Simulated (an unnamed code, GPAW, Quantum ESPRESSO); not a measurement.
# The valence band of CdSe as photoemission sees it, part 4 of 7

What would valence photoemission of CdSe look like, and what sets its shape?

unnamed code, Quantum ESPRESSO 7.5 and GPAW 26.7.0; DFT, PBEsol, plane-wave PAW, default files, scalar-relativistic (the session's first sound run).

So far. Step 2 (Self-consistent run, DOS and bands): At this level the gap is 0.58 eV on the path. Step 4 (Quantum ESPRESSO: self-consistent run): At this level the gap is 0.55 eV on the k-mesh of the self-consistent run, which can miss the band edges.

The database entry behind the starting cell differs from later determinations by our own check (inner coordinate of an old entry), so it need not match the best structure at ambient conditions.

**5. Quantum ESPRESSO: denser mesh**

Level of this step: DFT, PBEsol, plane waves, ultrasoft GBRV pseudopotentials, scalar-relativistic (Quantum ESPRESSO).

The levels for the density of states are solved on the fixed potential, without another SCF cycle.

The input, nscf.in:

```
&control
  calculation = 'nscf'
  prefix = 'pes'
  outdir = './tmp'
  pseudo_dir = './pp'
  verbosity = 'high'
/
&system
  ibrav = 0
  nat = 4
  ntyp = 2
  ecutwfc = 40.0
  ecutrho = 200.0
  occupations = 'smearing'
  nbnd = 30
  smearing = 'fd'
  degauss = 0.00147
/
&electrons
  conv_thr = 4e-09
  mixing_beta = 0.5
  electron_maxstep = 120
  diago_full_acc = .true.
/
ATOMIC_SPECIES
Cd 112.4140 cd_pbesol_v1.uspp.F.UPF
Se 78.9710 se_pbesol_v1.uspp.F.UPF
CELL_PARAMETERS angstrom
 4.300000000 0.000000000 0.000000000
 -2.150000000 3.723909236 0.000000000
 0.000000000 0.000000000 7.020000000
ATOMIC_POSITIONS crystal
Cd 0.666666667 0.333333333 0.500000000
Cd 0.333333333 0.666666667 0.000000000
Se 0.666666667 0.333333333 0.885000000
Se 0.333333333 0.666666667 0.385000000
K_POINTS automatic
12 12 6 0 0 0
```

The run is started by

```
> OMP_NUM_THREADS=1 mpirun -n 4 pw.x -nk 4 -in nscf.in > nscf.out
```

What it wrote:

```text
[banner, memory and clock lines left out]
Program PWSCF v.7.5 starts

          URL

     Atomic positions and unit cell read from directory:
     ./tmp/pes.save/

     Message from routine setup:
     using ibrav=0 with symmetry is DISCOURAGED, use correct ibrav instead

     G-vector sticks info

     bravais-lattice index     =            0
     lattice parameter (alat)  =       8.1258  a.u.
     unit-cell volume          =     758.5798 (a.u.)^3
     number of atoms/cell      =            4
     number of atomic types    =            2
     number of electrons       =        36.00
     number of Kohn-Sham states=           30
     kinetic-energy cutoff     =      40.0000  Ry
     charge density cutoff     =     200.0000  Ry
     Exchange-correlation= SLA  PW   PSX  PSC
                           (   1   4  10   8   0   0   0)

     celldm(1)=   8.125822  celldm(2)=   0.000000  celldm(3)=   0.000000
     celldm(4)=   0.000000  celldm(5)=   0.000000  celldm(6)=   0.000000

     crystal axes: (cart. coord. in units of alat)
               a(1) = (   1.000000   0.000000   0.000000 )
               a(2) = (  -0.500000   0.866025   0.000000 )
               a(3) = (   0.000000   0.000000   1.632558 )

     reciprocal axes: (cart. coord. in units 2 pi/alat)
               b(1) = (  1.000000  0.577350 -0.000000 )
               b(2) = (  0.000000  1.154701  0.000000 )
               b(3) = (  0.000000 -0.000000  0.612536 )

     PseudoPot. # 1 for Cd read from file:
     ./pp/cd_pbesol_v1.uspp.F.UPF
     Pseudo is Ultrasoft + core correction, Zval = 12.0
     Generated by new atomic code, or converted to UPF format
     Using radial grid of  889 points,  6 beta functions with:
                l(1) =   0
                l(2) =   0
                l(3) =   1
                l(4) =   1
                l(5) =   2
                l(6) =   2
     Q(r) pseudized with  6 coefficients,  rinner =    1.000   1.000   1.000
                                                       1.000   1.000

     PseudoPot. # 2 for Se read from file:
     ./pp/se_pbesol_v1.uspp.F.UPF
     Pseudo is Ultrasoft + core correction, Zval =  6.0
     Generated by new atomic code, or converted to UPF format
     Using radial grid of  877 points,  6 beta functions with:
                l(1) =   0
                l(2) =   0
                l(3) =   1
                l(4) =   1
                l(5) =   2
                l(6) =   2
     Q(r) pseudized with  8 coefficients,  rinner =    1.300   1.300   1.300
                                                       1.300   1.300

     atomic species   valence    mass     pseudopotential
     Cd               12.00   112.41400     Cd( 1.00)
     Se                6.00    78.97100     Se( 1.00)

     12 Sym. Ops. (no inversion) found ( 6 have fractional translation)

                                    s                        frac. trans.

      isym =  1     identity

 cryst.   s( 1) = (     1          0          0      )
                  (     0          1          0      )
                  (     0          0          1      )

 cart.    s( 1) = (  1.0000000  0.0000000  0.0000000 )
                  (  0.0000000  1.0000000  0.0000000 )
                  (  0.0000000  0.0000000  1.0000000 )

      isym =  2     180 deg rotation - cart. axis [0,0,1]

 cryst.   s( 2) = (    -1          0          0      )    f =(  0.0000000 )
                  (     0         -1          0      )       (  0.0000000 )
                  (     0          0          1      )       ( -0.5000000 )

 cart.    s( 2) = ( -1.0000000  0.0000000  0.0000000 )    f =(  0.0000000 )
                  (  0.0000000 -1.0000000  0.0000000 )       (  0.0000000 )
                  (  0.0000000  0.0000000  1.0000000 )       ( -0.8162791 )

      isym =  3      60 deg rotation - cryst. axis [0,0,1]

 cryst.   s( 3) = (     1          1          0      )    f =( -0.0000000 )
                  (    -1          0          0      )       (  0.0000000 )
                  (     0          0          1      )       ( -0.5000000 )

 cart.    s( 3) = (  0.5000000 -0.8660254  0.0000000 )    f =( -0.0000000 )
                  (  0.8660254  0.5000000  0.0000000 )       (  0.0000000 )
                  (  0.0000000  0.0000000  1.0000000 )       ( -0.8162791 )

      isym =  4      60 deg rotation - cryst. axis [0,0,-1]

 cryst.   s( 4) = (     0         -1          0      )    f =( -0.0000000 )
                  (     1          1          0      )       (  0.0000000 )
                  (     0          0          1      )       ( -0.5000000 )

 cart.    s( 4) = (  0.5000000  0.8660254  0.0000000 )    f =( -0.0000000 )
                  ( -0.8660254  0.5000000  0.0000000 )       (  0.0000000 )
                  (  0.0000000  0.0000000  1.0000000 )       ( -0.8162791 )

      isym =  5     120 deg rotation - cryst. axis [0,0,1]

 cryst.   s( 5) = (     0          1          0      )
                  (    -1         -1          0      )
                  (     0          0          1      )

 cart.    s( 5) = ( -0.5000000 -0.8660254  0.0000000 )
                  (  0.8660254 -0.5000000  0.0000000 )
                  (  0.0000000  0.0000000  1.0000000 )

      isym =  6     120 deg rotation - cryst. axis [0,0,-1]

 cryst.   s( 6) = (    -1         -1          0      )
                  (     1          0          0      )
                  (     0          0          1      )

 cart.    s( 6) = ( -0.5000000  0.8660254  0.0000000 )
                  ( -0.8660254 -0.5000000  0.0000000 )
                  (  0.0000000  0.0000000  1.0000000 )

      isym =  7     inv. 180 deg rotation - cart. axis [0,1,0]

 cryst.   s( 7) = (     1          0          0      )    f =( -0.0000000 )
                  (    -1         -1          0      )       (  0.0000000 )
                  (     0          0          1      )       ( -0.5000000 )

 cart.    s( 7) = (  1.0000000  0.0000000  0.0000000 )    f =( -0.0000000 )
                  (  0.0000000 -1.0000000  0.0000000 )       (  0.0000000 )
                  (  0.0000000  0.0000000  1.0000000 )       ( -0.8162791 )

      isym =  8     inv. 180 deg rotation - cart. axis [1,0,0]

 cryst.   s( 8) = (    -1          0          0      )
                  (     1          1          0      )
                  (     0          0          1      )

 cart.    s( 8) = ( -1.0000000  0.0000000  0.0000000 )
                  (  0.0000000  1.0000000  0.0000000 )
                  (  0.0000000  0.0000000  1.0000000 )

      isym =  9     inv. 180 deg rotation - cryst. axis [1,-1,0]

 cryst.   s( 9) = (     0          1          0      )    f =( -0.0000000 )
[...]
1.0000   1.0000   1.0000   1.0000   1.0000   1.0000   1.0000   1.0000
     1.0000   1.0000   0.0000   0.0000   0.0000   0.0000   0.0000   0.0000
     0.0000   0.0000   0.0000   0.0000   0.0000   0.0000

          k = 0.0000 0.0000 0.1021 (  3261 PWs)   bands (ev):

    -7.4305  -7.1018  -2.7094  -2.7094  -2.6610  -2.6610  -2.6315  -2.3418
    -2.3418  -2.2843  -2.2843  -2.0958   1.1158   4.4468   4.5033   4.5033
     5.1415   5.1415   6.4236   7.2311  10.9647  11.0122  11.0122  11.9684
    11.9684  12.3991  14.4212  14.7938  14.7938  16.0729

     occupation numbers
     1.0000   1.0000   1.0000   1.0000   1.0000   1.0000   1.0000   1.0000
     1.0000   1.0000   1.0000   1.0000   1.0000   1.0000   1.0000   1.0000
     1.0000   1.0000   0.0000   0.0000   0.0000   0.0000   0.0000   0.0000
     0.0000   0.0000   0.0000   0.0000   0.0000   0.0000

          k = 0.0000 0.0000 0.2042 (  3231 PWs)   bands (ev):

    -7.3610  -7.1709  -2.7013  -2.7013  -2.6733  -2.6733  -2.5735  -2.3277
    -2.3277  -2.2946  -2.2946  -2.2868   1.7370   3.4953   4.6305   4.6305
     4.9984   4.9984   7.1228   7.3498  10.6566  11.1349  11.1349  11.6179
    11.6671  11.6671  14.6392  15.3943  15.3943  15.6496

     occupation numbers
     1.0000   1.0000   1.0000   1.0000   1.0000   1.0000   1.0000   1.0000
[...]
0.0000   0.0000   0.0000   0.0000   0.0000   0.0000

          k = 0.0000 0.0000-0.3063 (  3218 PWs)   bands (ev):

[...]
11.3604  11.3604  15.0709  15.0710  16.2837  16.2837

     occupation numbers
[...]
0.0000   0.0000   0.0000   0.0000   0.0000   0.0000

          k = 0.0000 0.0962 0.0000 (  3249 PWs)   bands (ev):

[...]
12.2768  12.6201  13.9270  14.4171  15.0502  15.7409

     occupation numbers
[...]
0.0000   0.0000   0.0000   0.0000   0.0000   0.0000

          k = 0.0000 0.0962 0.1021 (  3242 PWs)   bands (ev):

[...]
12.1388  12.4855  14.2056  14.6362  15.1112  16.1504

     occupation numbers
[...]
0.0000   0.0000   0.0000   0.0000   0.0000   0.0000

          k = 0.0000 0.0962 0.2042 (  3231 PWs)   bands (ev):

[...]
11.8315  12.0247  14.6897  15.2454  15.5323  15.8288

     occupation numbers
[...]
0.0000   0.0000   0.0000   0.0000   0.0000   0.0000

          k = 0.0000 0.0962-0.3063 (  3226 PWs)   bands (ev):

[...]
11.5174  11.5174  15.1943  15.1943  16.1467  16.1467

     occupation numbers
[...]
0.0000   0.0000   0.0000   0.0000   0.0000   0.0000

          k = 0.0000 0.1925 0.0000 (  3228 PWs)   bands (ev):

[...]
occupation numbers
[...]
k = 0.0000 0.1925 0.1021 (  3237 PWs)   bands (ev):

[...]
occupation numbers
[...]
k = 0.0000 0.1925 0.2042 (  3232 PWs)   bands (ev):

[...]
occupation numbers
[...]
k = 0.0000 0.1925-0.3063 (  3218 PWs)   bands (ev):

[...]
occupation numbers
[...]
k = 0.0000 0.2887 0.0000 (  3240 PWs)   bands (ev):

[...]
occupation numbers
[...]
k = 0.0000 0.2887 0.1021 (  3250 PWs)   bands (ev):

[...]
occupation numbers
[...]
k = 0.0000 0.2887 0.2042 (  3244 PWs)   bands (ev):

[...]
occupation numbers
[...]
k = 0.0000 0.2887-0.3063 (  3228 PWs)   bands (ev):

[...]
occupation numbers
[...]
k = 0.0000 0.3849 0.0000 (  3238 PWs)   bands (ev):

[...]
k = 0.0000 0.3849 0.1021 (  3239 PWs)   bands (ev):

[...]
k = 0.0000 0.3849 0.2042 (  3248 PWs)   bands (ev):

[...]
k = 0.0000 0.3849-0.3063 (  3254 PWs)   bands (ev):

[...]
k = 0.0000 0.4811 0.0000 (  3232 PWs)   bands (ev):

[...]
k = 0.0000 0.4811-0.3063 (  3266 PWs)   bands (ev):

[...]
k = 0.0000-0.5774 0.0000 (  3234 PWs)   bands (ev):

[...]
k = 0.0000-0.5774 0.1021 (  3246 PWs)   bands (ev):

[...]
k = 0.0000-0.5774 0.2042 (  3230 PWs)   bands (ev):

[...]
k = 0.0000-0.5774-0.3063 (  3248 PWs)   bands (ev):

[...]
k = 0.0833 0.1443-0.3063 (  3218 PWs)   bands (ev):

[...]
k = 0.0833 0.2406-0.3063 (  3226 PWs)   bands (ev):

[...]
k = 0.0833 0.3368-0.3063 (  3238 PWs)   bands (ev):

[...]
k = 0.0833 0.4330-0.3063 (  3254 PWs)   bands (ev):

[...]
k = 0.0833 0.5292-0.3063 (  3250 PWs)   bands (ev):

[...]
k = 0.1667 0.2887-0.3063 (  3242 PWs)   bands (ev):

[...]
k = 0.1667 0.3849-0.3063 (  3236 PWs)   bands (ev):

[...]
k = 0.1667 0.4811-0.3063 (  3242 PWs)   bands (ev):

[...]
k = 0.1667 0.5774-0.3063 (  3238 PWs)   bands (ev):

[...]
k = 0.2500 0.4330 0.1021 (  3239 PWs)   bands (ev):

[...]
k = 0.2500 0.4330 0.2042 (  3242 PWs)   bands (ev):

[...]
k = 0.2500 0.4330-0.3063 (  3234 PWs)   bands (ev):

[...]
k = 0.2500 0.5292 0.0000 (  3250 PWs)   bands (ev):

[...]
occupation numbers
[...]
k = 0.2500 0.5292 0.1021 (  3246 PWs)   bands (ev):

[...]
occupation numbers
[...]
k = 0.2500 0.5292 0.2042 (  3236 PWs)   bands (ev):

[...]
occupation numbers
[...]
k = 0.2500 0.5292-0.3063 (  3242 PWs)   bands (ev):

[...]
occupation numbers
[...]
k = 0.3333 0.5774 0.0000 (  3228 PWs)   bands (ev):

[...]
12.8180  12.8180  14.2230  15.6083  15.6083  15.9738

     occupation numbers
[...]
0.0000   0.0000   0.0000   0.0000   0.0000   0.0000

          k = 0.3333 0.5774 0.1021 (  3237 PWs)   bands (ev):

[...]
13.4101  13.4101  14.1628  15.0826  15.7399  15.7399

     occupation numbers
[...]
0.0000   0.0000   0.0000   0.0000   0.0000   0.0000

          k = 0.3333 0.5774 0.2042 (  3237 PWs)   bands (ev):

[...]
13.8091  13.8091  14.0406  14.2822  16.3504  16.3504

     occupation numbers
[...]
1.0000   1.0000   1.0000   1.0000   1.0000   1.0000   1.0000   1.0000
     1.0000   1.0000   0.0000   0.0000   0.0000   0.0000   0.0000   0.0000
     0.0000   0.0000   0.0000   0.0000   0.0000   0.0000

          k = 0.3333 0.5774-0.3063 (  3252 PWs)   bands (ev):

    -6.9667  -6.9667  -2.5323  -2.5323  -2.5206  -2.5206  -2.3453  -2.3453
    -2.3447  -2.3447  -1.8892  -1.8892   0.9889   0.9889   2.6452   2.6452
     4.1092   4.1092   8.8813   8.8813  10.9885  10.9885  11.3143  11.3143
    13.8674  13.8674  14.0031  14.0031  16.9209  16.9209

     occupation numbers
     1.0000   1.0000   1.0000   1.0000   1.0000   1.0000   1.0000   1.0000
     1.0000   1.0000   1.0000   1.0000   1.0000   1.0000   1.0000   1.0000
     1.0000   1.0000   0.0000   0.0000   0.0000   0.0000   0.0000   0.0000
     0.0000   0.0000   0.0000   0.0000   0.0000   0.0000

     the Fermi energy is     5.4815 ev
     (compare with:     5.4783 eV, computed in scf)

     XML data file, pseudopotentials, collected wavefunctions

```

Numbers from this step:

* Fermi energy: 5.481 eV

(Part 4 of 7 ends here.)

[Logs are printed without paths, hosts, clocks, repeated set-up lines and the standing remarks that a program may print on its own settings, such as how far it seeks lower states.]

[Hosts, paths, dates, database ids (printed as entryN), source tags and the programs' standing remarks are cut or masked in the printed files.]

[Maps of the electrostatic potential energy from the unnamed code leave out the sawtooth potential of an applied field or a dipole correction, so their vacuum need not be flat; work functions include it.]

[Peak lists hold at most the 14 tallest peaks of each spectrum; further lines can be left out.]
